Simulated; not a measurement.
# The complex V_Al-O_N in AlN (F-43m) at charge −2

Wanted: the geometry of V_Al-O_N at charge −2 in AlN (F-43m), and the states that it brings. We take a cell of 54 host atoms with 1 site emptied and O put on another atom's site.

Program: an electronic-structure code. Level of theory: plane-wave PAW DFT, r2SCAN; relaxation and single points of a defect supercell at fixed charge in a uniform background. Results are calculated unless marked as measured.

## (1) The structure

The cell holds 53 atoms: 26 Al, 26 N and 1 O. Its edges and angles: a = 9.269 Å, b = 9.269 Å, c = 9.269 Å, α = 60.0°, β = 60.0°, γ = 60.0°. It derives from AlN (space group F-43m). Nearest the centre at fractional (0.375, 0.542, 0.708): O30 at 0.95 Å, Al29 at 2.38 Å, N34 at 2.38 Å, Al46 at 2.38 Å, Al25 at 2.38 Å, N18 at 2.38 Å, N35 at 2.38 Å, N28 at 3.23 Å. The cell carries charge −2.

Structure file:

```xyz
53
Lattice="0.0000 6.5542 6.5542 6.5542 0.0000 6.5542 6.5542 6.5542 0.0000" Properties=species:S:1:pos:R:3 pbc="T T T"
Al    0.0000    0.0000    0.0000
N     1.0924    1.0924    1.0924
Al    2.1847    2.1847    0.0000
N     3.2771    3.2771    1.0924
Al    4.3695    4.3695    0.0000
N     5.4618    5.4618    1.0924
Al    2.1847    0.0000    2.1847
N     3.2771    1.0924    3.2771
Al    4.3695    2.1847    2.1847
N     5.4618    3.2771    3.2771
Al    6.5542    4.3695    2.1847
N     7.6466    5.4618    3.2771
Al    4.3695    0.0000    4.3695
N     5.4618    1.0924    5.4618
Al    6.5542    2.1847    4.3695
N     7.6466    3.2771    5.4618
Al    8.7389    4.3695    4.3695
N     9.8313    5.4618    5.4618
Al    0.0000    2.1847    2.1847
N     1.0924    3.2771    3.2771
Al    2.1847    4.3695    2.1847
N     3.2771    5.4618    3.2771
Al    4.3695    6.5542    2.1847
N     5.4618    7.6466    3.2771
Al    2.1847    2.1847    4.3695
N     3.2771    3.2771    5.4618
Al    4.3695    4.3695    4.3695
N     5.4618    5.4618    5.4618
Al    6.5542    6.5542    4.3695
O     7.6466    7.6466    5.4618
Al    4.3695    2.1847    6.5542
N     5.4618    3.2771    7.6466
Al    6.5542    4.3695    6.5542
N     7.6466    5.4618    7.6466
N     9.8313    7.6466    7.6466
Al    0.0000    4.3695    4.3695
N     1.0924    5.4618    5.4618
Al    2.1847    6.5542    4.3695
N     3.2771    7.6466    5.4618
Al    4.3695    8.7389    4.3695
N     5.4618    9.8313    5.4618
Al    2.1847    4.3695    6.5542
N     3.2771    5.4618    7.6466
Al    4.3695    6.5542    6.5542
N     5.4618    7.6466    7.6466
Al    6.5542    8.7389    6.5542
N     7.6466    9.8313    7.6466
Al    4.3695    4.3695    8.7389
N     5.4618    5.4618    9.8313
Al    6.5542    6.5542    8.7389
N     7.6466    7.6466    9.8313
Al    8.7389    8.7389    8.7389
N     9.8313    9.8313    9.8313
```

Screening for the image-charge correction: ε∞ = 4.64, ε0 = 8.51, computed on the host (DFPT, PBEsol, on the r2SCAN cell), and a cell off the functional's own equilibrium shifts the ionic part.

The cell's shortest repeat is 9.3 Å.

## (2) Relaxing the atoms, r2SCAN

Each atom starts 0.05 Å or so off its site in a random direction: a symmetric start keeps its symmetry, and would miss off-centre moves and Jahn–Teller distortions. Forces are taken at one point at (¼, ¼, ¼). The cell holds 2 electrons more than the neutral one, with a uniform background that keeps it neutral on the whole.

The input, qm2.relax/input.yaml:

```yaml
crystal:
  lattice:
    - [0.0, 2.18472995, 2.18472995]
    - [2.18472995, 0.0, 2.18472995]
    - [2.18472995, 2.18472995, 0.0]
  atoms:
    - { symbol: Al, position: [0.0, 0.0, 0.0] }
    - { symbol: "N", position: [0.25, 0.25, 0.25] }
  supercell: [3, 3, 3]
  defects: [{ vacancy: 34 }, { substitution: { at: 29, symbol: O } }]
total_charge: -2
basis:
  ecutwfc: 500
  xc_grid: 2
hamiltonian:
  xc: r2scan
  pseudopotentials: { kind: paw, paw: { folder: soft_1 } }
kpoints:
  mp_grid: { grid: [1, 1, 1], shift: [0.25, 0.25, 0.25] }
scf:
  occupations: { method: fixed }
  max_iter: 80
output:
  forces: true
  charged_corrections:
    epsilon: 4.64
    static_epsilon: 8.51
    defect_position: [0.375, 0.541667, 0.708333]
relax:
  f_tol: 0.02
  max_steps: 80
  random_displacement: { amplitude: 0.05, seed: 5153 }
checkpoint:
  write: "../qm2.relax.run"
  compress: false
  write_wavefunctions: true
  write_every: 100000
```

Command:

```bash
> dft run input.yaml --threads 4 --pin off --max-ram 7536MiB --backend cpu --events-out ev --progress --plain --runs-dir out
```

Numbers of over 12 decimals in the logs are rounded to 6 here.

What it wrote:

```text
[... repeated set-up lines and file paths are left out, and long positions are rounded to six places ...]
Engine: dft, aarch64-unknown-linux-gnu
Pseudopotentials: kind: paw
Pseudopotential: Al, paw, valence charge 3, recommended cutoff 500 eV (meta_gga), soft_1/Al.paw
Pseudopotential: N, paw, valence charge 5, recommended cutoff 500 eV (meta_gga), soft_1/N.paw
Pseudopotential: O, paw, valence charge 6, recommended cutoff 500 eV (meta_gga), soft_1/O.paw
Functional definition: r2SCAN
  parameter k0 = 0.174
  parameter k1 = 0.065
  parameter a1 = 4.9479
  exchange = r2scan_x(k0 = k0, k1 = k1, a1 = a1)
  correlation = r2scan_c
Crystal: 53 atoms, lattice volume = 563.102 Å³
Basis set: ecut = 500 eV, 14331 PW (Γ), exchange–correlation on 144×144×144 points (8 copies of the dense FFT grid, shifted against one another)
Bands: 161, of which v1, the nominal top of the filled ones, is band 108 counted from 1 (107 counted from 0)
Symmetry: 1 space group operations
k-points: 1
Non-local potential: Al, projectors of the file, l = 0: 2, l = 1: 2, l = 2: 1
Non-local potential: N, projectors of the file, l = 0: 2, l = 1: 2, l = 2: 1
Non-local potential: O, projectors of the file, l = 0: 2, l = 1: 2, l = 2: 1
PAW form: soft (Blöchl's): semilocal exchange-correlation on the pseudo side does not see the compensation charge
PAW frozen core: Al, regenerated for the run's functional (the file was generated under x = pbe(κ = 0.804, μ = 0.219515), c = pbe(β = 0.066725))
PAW frozen core: N, regenerated for the run's functional (the file was generated under x = pbe(κ = 0.804, μ = 0.219515), c = pbe(β = 0.066725))
PAW frozen core: O, regenerated for the run's functional (the file was generated under x = pbe(κ = 0.804, μ = 0.219515), c = pbe(β = 0.066725))
PAW one-centre angular grid: Al, 302 points (default); XC on 160 Gauss nodes
PAW one-centre angular grid: N, 302 points (default); XC on 160 Gauss nodes
PAW one-centre angular grid: O, 302 points (default); XC on 160 Gauss nodes
Initial density: superposition of atomic densities (chi_scale 0.1, normalization cell, long waves kept (reshape's long-wave potential 0.27 eV rms))
Initial wavefunctions: pseudopotential atomic-orbital guess
Functional: x = r2scan, c = r2scan; τ floored in thin density (d = 2e-4 eV/Å³)
SCF iter   1: F=—  HF=-24707.072557 eV  |F-HF|=—  |Δ(HF+E_count)|=         —  Δρ=1.27e-1  dr2=1.17e2  dr2_τ=1.37e1  ethr=3.10e-3  ⟨swp⟩=5.0  Hψ=530  notcnv=0  defer=49
preconditioner: auto → Resta (q_TF=auto, 2.326 Å⁻¹)  ε∞=3.3  [insulator: Δε(μ)=3.282 eV  Ē_g=15.088 eV  n_scr=112 (ndim 8)  ℏωp=23.0 eV  f_vac=0.000  ε∞_Penn≈3.3]
SCF iter   2: F=—  HF=-24680.132712 eV  |F-HF|=—  |Δ(HF+E_count)|=    2.69e1  Δρ=4.74e-2  dr2=9.22e0  dr2_τ=2.56e0  ethr=3.10e-3  ⟨swp⟩=4.0  Hψ=395  notcnv=0  defer=49
SCF iter   3: F=—  HF=-24682.148589 eV  |F-HF|=—  |Δ(HF+E_count)|=    2.02e0  Δρ=2.38e-2  dr2=2.27e0  dr2_τ=1.36e-1  ethr=3.10e-3  ⟨swp⟩=2.0  Hψ=281  notcnv=0  defer=49
SCF iter   4: F=—  HF=-24682.425277 eV  |F-HF|=—  |Δ(HF+E_count)|=   2.77e-1  Δρ=8.86e-3  dr2=3.90e-1  dr2_τ=6.19e-2  ethr=1.05e-3  ⟨swp⟩=3.0  Hψ=225  notcnv=0  defer=50
SCF iter   5: F=—  HF=-24682.349998 eV  |F-HF|=—  |Δ(HF+E_count)|=   7.53e-2  Δρ=1.54e-3  dr2=9.91e-3  dr2_τ=1.08e-3  ethr=1.81e-4  ⟨swp⟩=2.0  Hψ=279  notcnv=0  defer=51
SCF iter   6: F=—  HF=-24682.352605 eV  |F-HF|=—  |Δ(HF+E_count)|=   2.61e-3  Δρ=6.40e-4  dr2=2.17e-3  dr2_τ=2.61e-4  ethr=4.59e-6  ⟨swp⟩=2.0  Hψ=222  notcnv=0  defer=51
SCF iter   7: F=—  HF=-24682.352465 eV  |F-HF|=—  |Δ(HF+E_count)|=   1.39e-4  Δρ=1.99e-4  dr2=2.34e-4  dr2_τ=2.03e-5  ethr=1.00e-6  ⟨swp⟩=2.0  Hψ=222  notcnv=0  defer=51
SCF iter   8: F=-24682.352478 eV  HF=-24682.352480 eV  |F-HF|=2.38e-6  |Δ(HF+E_count)|=   1.49e-5  Δρ=4.17e-5  dr2=9.51e-6  dr2_τ=8.14e-7  ethr=4.63e-9  ⟨swp⟩=3.0  Hψ=575  notcnv=0
SCF 1 converged in 8 iterations: F = -24682.352478 eV  dr2 = 9.51e-6
  greatest PAW one-centre occupation: 0.866 electrons in one spin orbital (limit 2), on the O atom at site 29 (counted from 0), in its partial waves of l = 0
relax step   1: F+E_penalty+E_count = -24682.35247807 eV  Δ(F+E_penalty+E_count) = +0.000e0 eV  max|allowed force component| = 3.218e0 eV/Å  Δτ_max = 0.0000 Å  (8 SCF iters, dr2 threshold 1.00e-5 eV, accepted)
[... the SCF cycles and remarks between the steps are left out from here to the last step ...]
relax step   2: F+E_penalty+E_count = -24685.14307628 eV  Δ(F+E_penalty+E_count) = -2.791e0 eV  max|allowed force component| = 1.538e0 eV/Å  Δτ_max = 0.1987 Å  (6 SCF iters, dr2 threshold 1.00e-4 eV, accepted)
relax step   3: F+E_penalty+E_count = -24685.96125602 eV  Δ(F+E_penalty+E_count) = -8.182e-1 eV  max|allowed force component| = 3.044e-1 eV/Å  Δτ_max = 0.0862 Å  (6 SCF iters, dr2 threshold 1.00e-4 eV, accepted)
relax step   4: F+E_penalty+E_count = -24685.98168443 eV  Δ(F+E_penalty+E_count) = -2.043e-2 eV  max|allowed force component| = 7.470e-2 eV/Å  Δτ_max = 0.0185 Å  (5 SCF iters, dr2 threshold 5.79e-6 eV, accepted)
relax step   5: F+E_penalty+E_count = -24685.98022981 eV  Δ(F+E_penalty+E_count) = +1.455e-3 eV  max|allowed force component| = 6.959e-2 eV/Å  Δτ_max = 0.0078 Å  (6 SCF iters, rejected (line search))
SCF iter   1: F=—  HF=-24685.983595 eV  |F-HF|=—  |Δ(HF+E_count)|=         —  Δρ=3.88e-4  dr2=9.18e-4  dr2_τ=3.49e-3  ethr=4.43e-6  ⟨swp⟩=5.0  Hψ=323  notcnv=0  defer=51
SCF iter   2: F=—  HF=-24685.983376 eV  |F-HF|=—  |Δ(HF+E_count)|=   2.19e-4  Δρ=2.13e-4  dr2=2.80e-4  dr2_τ=4.08e-6  ethr=4.25e-7  ⟨swp⟩=3.0  Hψ=277  notcnv=0  defer=51
SCF iter   3: F=—  HF=-24685.983293 eV  |F-HF|=—  |Δ(HF+E_count)|=   8.33e-5  Δρ=6.04e-5  dr2=1.58e-5  dr2_τ=3.30e-6  ethr=1.29e-7  ⟨swp⟩=2.0  Hψ=208  notcnv=0  defer=49
SCF iter   4: F=—  HF=-24685.983053 eV  |F-HF|=—  |Δ(HF+E_count)|=   2.40e-4  Δρ=2.16e-5  dr2=1.55e-6  dr2_τ=1.48e-7  ethr=7.33e-9  ⟨swp⟩=2.0  Hψ=212  notcnv=0  defer=49
SCF iter   5: F=—  HF=-24685.983054 eV  |F-HF|=—  |Δ(HF+E_count)|=   8.92e-7  Δρ=5.60e-6  dr2=1.88e-7  dr2_τ=2.10e-8  ethr=7.20e-10  ⟨swp⟩=2.0  Hψ=196  notcnv=0  defer=49
SCF iter   6: F=-24685.983054 eV  HF=-24685.983054 eV  |F-HF|=9.66e-9  |Δ(HF+E_count)|=   8.63e-9  Δρ=1.70e-6  dr2=1.74e-8  dr2_τ=2.04e-9  ethr=4.63e-11  ⟨swp⟩=4.0  Hψ=464  notcnv=0
SCF 6 converged in 6 iterations: F = -24685.983054 eV  dr2 = 1.74e-8
relax step   6: F+E_penalty+E_count = -24685.98305410 eV  Δ(F+E_penalty+E_count) = -1.370e-3 eV  max|allowed force component| = 9.812e-3 eV/Å  Δτ_max = 0.0032 Å  (6 SCF iters, accepted)
NSCF: frozen V_eff on 1 k-points
the band table was solved once a step of the walk had ended and its energy, with any forces and stress, was formed, with the checks that follow a solve (972 applications of the Hamiltonian). They found nothing against the state; [...]
iter 1 solved again at ethr=8.05e-12 eV; its pass at ethr=3.10e-3 eV (dr2=1.74e-8 eV) is discarded
SCF iter   1: F=—  HF=-24685.983054 eV  |F-HF|=—  |Δ(HF+E_count)|=         —  Δρ=1.70e-6  dr2=1.74e-8  dr2_τ=2.04e-9  ethr=8.05e-12  ⟨swp⟩=1.0  Hψ=450  notcnv=0
SCF iter   2: F=-24685.983054 eV  HF=-24685.983054 eV  |F-HF|=4.73e-10  |Δ(HF+E_count)|=   3.10e-9  Δρ=6.58e-7  dr2=2.85e-9  dr2_τ=2.93e-10  ethr=8.05e-12  ⟨swp⟩=3.0  Hψ=363  notcnv=0
SCF 7 converged in 2 iterations: F = -24685.983054 eV  dr2 = 2.85e-9
NSCF: frozen V_eff on 1 k-points
the band table was solved once a step of the walk had ended and its energy, with any forces and stress, was formed, with the checks that follow a solve (653 applications of the Hamiltonian). They found nothing against the state; [...]
SCF converged after 2 iterations
Free energy (F): -24685.983054 eV
Harris-Foulkes:  -24685.983054 eV  (|F-HF|=4.73e-10)
Internal energy: -24685.983054 eV  (E = F + TS)
E sigma→0 (E₀):  -24685.983054 eV
Fermi energy:    8.122406 eV
--- Per-component energies (eV) ---
  E_band       = 239.009642
  E_kinetic    = 4306.855312
  E_local      = -6038.080084  (includes V_loc(G=0)·N_el)
  E_nonlocal   = 1189.597056
  E_hartree    = 2245.019046
  E_xc         = -2592.341468
  E_vxc        = -3192.251689  (∫ρ·V_xc dr)
  E_paw        = -15898.162647  (= ΣΔE_a)
  E_vpaw       = -688.962740  (= ΣTr[D̂ρ^β])
  E_aug_tail   = 0.000100  (compensation charges beyond the density's cutoff)
  E_vtau       = 171.813614  (kinetic-family band-sum trace: ∫τ·v_τ [+ j·A + Jᵃ·Aᵃ] dr)
  E_ewald      = -7896.506933
  E_core_change = -2.363437  (= ΣΔE_core)
  E_smearing   = -0.000000  (= −TS)
  E_closure    = -0.000000  (closes the sum)
  E_deformation_potential = -33.472455  (in the stress; not in F)
  Σ components = -24685.983054   (vs F -24685.983054, Δ=0.00e0)
--- Forces (eV/Å), atoms counted from 1 ---
  atom   1  Al     0.00031865    -0.00383705     0.00032603
  atom   2  N     -0.00014339     0.00192175     0.00256932
  [... 10 atoms left out ...]
  atom  13  Al    -0.00554830    -0.00219564    -0.00027871
  [... 4 atoms left out ...]
  atom  18  N      0.00399216    -0.00053799    -0.00083506
  [... 6 atoms left out ...]
  atom  25  Al    -0.00323907    -0.00475843     0.00341486
  [... 3 atoms left out ...]
  atom  29  Al    -0.00151270    -0.00579804    -0.00222904
  atom  30  O      0.00543360     0.00970460     0.00638853
  atom  31  Al    -0.00132382    -0.00046136    -0.00065076
  [... 2 atoms left out ...]
  atom  34  N     -0.00014520     0.00047274     0.00079694
  atom  35  N      0.00123752     0.00048652    -0.00026635
  [... 10 atoms left out ...]
  atom  46  Al     0.00320087    -0.00387895    -0.00176961
  [... 5 atoms left out ...]
  atom  52  Al     0.00310793    -0.00198619    -0.00197528
  [... 1 atom left out ...]
  max |Σ_I F_I| component: 2.00e-2 eV/Å
--- Charged-cell corrections in eV (Makov–Payne, q = -2.000 e, ε = 8.510) ---
  F (periodic)     = -24685.983054  (uncorrected; the corrections below are reported, never added to it)
  E_corr1          = +1.183667  (monopole, q²α_M/2εL)
  F Makov-Payne    = -24684.799387  (F + E_corr1; no measured alignment; for a localised charge, not one spread in a band: unchecked)
  no potential alignment in this run, which stands beside a crystal: run the host's input off dft write-host-input, and read the two finished runs by dft place-levels (neither reads a slab, a wire or a sheet, whose cell leaves a vacuum)
--- Band table (eV) ---
  k-point 0: bands = ["-12.7748", "-9.2767", "-8.5661", "-8.2433", [... 153 left out ...] "17.6232", "17.6569", "18.1564", "18.5072"]
--- Relaxed structure (6 steps of the walk, 5 accepted, 0 SCFs on fresh bases) ---
  F+E_penalty+E_count = -24685.98305410 eV   max|allowed force component| = 9.812e-3 eV/Å
  atoms:
    - { symbol: Al, position: [0.000299, -0.001619, -0.000473] }
    - { symbol: N, position: [0.082488, 0.083390, 0.084185] }
    [... 10 atoms left out ...]
    - { symbol: Al, position: [0.001203, 0.670225, -0.006496] }
    [... 4 atoms left out ...]
    - { symbol: N, position: [0.060727, 0.757239, 0.758230] }
    [... 6 atoms left out ...]
    - { symbol: Al, position: [0.332742, 0.333071, 0.000345] }
    [... 3 atoms left out ...]
    - { symbol: Al, position: [0.332680, 0.332855, 0.667396] }
    - { symbol: O, position: [0.427173, 0.382771, 0.761906] }
    - { symbol: Al, position: [0.333900, 0.670185, -0.006504] }
    [... 2 atoms left out ...]
    - { symbol: N, position: [0.423506, 0.757280, 0.395420] }
    - { symbol: N, position: [0.423779, 0.757525, 0.758440] }
    [... 10 atoms left out ...]
    - { symbol: Al, position: [0.665612, 0.333059, 0.667466] }
    [... 5 atoms left out ...]
    - { symbol: Al, position: [0.658835, 0.670150, 0.668580] }
    [... 1 atom left out ...]
```

It took 54 s on 4 threads of Arm Neoverse V1, shared host; peak memory 1.2 GiB; 3.4 min of CPU time.

Step by step:

| step | energy less that of the first step (eV) | largest force component (eV/Å) |
| --- | --- | --- |
| 1 | 0.0000 | 3.2181 |
| 2 | -2.7906 | 1.5379 |
| 3 | -3.6088 | 0.3044 |
| 4 | -3.6292 | 0.0747 |
| 5 | -3.6278 | 0.0696 |
| 6 | -3.6306 | 0.0098 |

Relaxation step 5 was tried and not accepted.

The atoms that moved most (Å, from the sites as typed, ahead of the random displacement, the mean shift of all atoms taken out):

| atom | dx | dy | dz | length |
| --- | --- | --- | --- | --- |
| O30 | -0.147 | 0.146 | -0.148 | 0.255 |
| N35 | 0.101 | 0.101 | 0.102 | 0.176 |
| N34 | -0.095 | -0.095 | 0.098 | 0.166 |
| N18 | 0.098 | -0.095 | -0.095 | 0.166 |
| Al33 | 0.038 | 0.021 | 0.036 | 0.056 |
| Al17 | 0.036 | 0.021 | 0.038 | 0.056 |
| Al31 | -0.023 | -0.040 | 0.033 | 0.056 |
| Al50 | 0.037 | -0.035 | -0.023 | 0.056 |

The largest force component ends at 0.0098 eV/Å, within the tolerance of 0.02 eV/Å. The energy fell by 3.63 eV, counted from the randomly displaced start.

Neighbours of the ideal centre at the end:

| atom | distance (Å) |
| --- | --- |
| O30 | 1.203 |
| Al46 | 2.375 |
| Al25 | 2.384 |
| Al29 | 2.385 |
| N34 | 2.531 |
| N18 | 2.539 |
| N35 | 2.543 |
| Al50 | 3.193 |
| Al52 | 3.194 |
| Al33 | 3.197 |
| Al31 | 3.200 |
| Al17 | 3.203 |
| Al13 | 3.205 |
| N45 | 3.212 |
| N28 | 3.213 |
| N47 | 3.218 |

(Part 1 of 2 ends here.)

[Logs are printed without paths, hosts, clocks, repeated set-up lines and the standing remarks that a program may print on its own settings, such as how far it seeks lower states.]

[Hosts, paths, dates, database ids (printed as entryN), source tags and the programs' standing remarks are cut or masked in the printed files.]

[A defect's name tells the site on which it was built; relaxed atoms can leave that site.]

[For some hosts the program warned that the k-mesh of the response run may be too coarse for force constants and the static dielectric constant; such warnings are not shown here.]
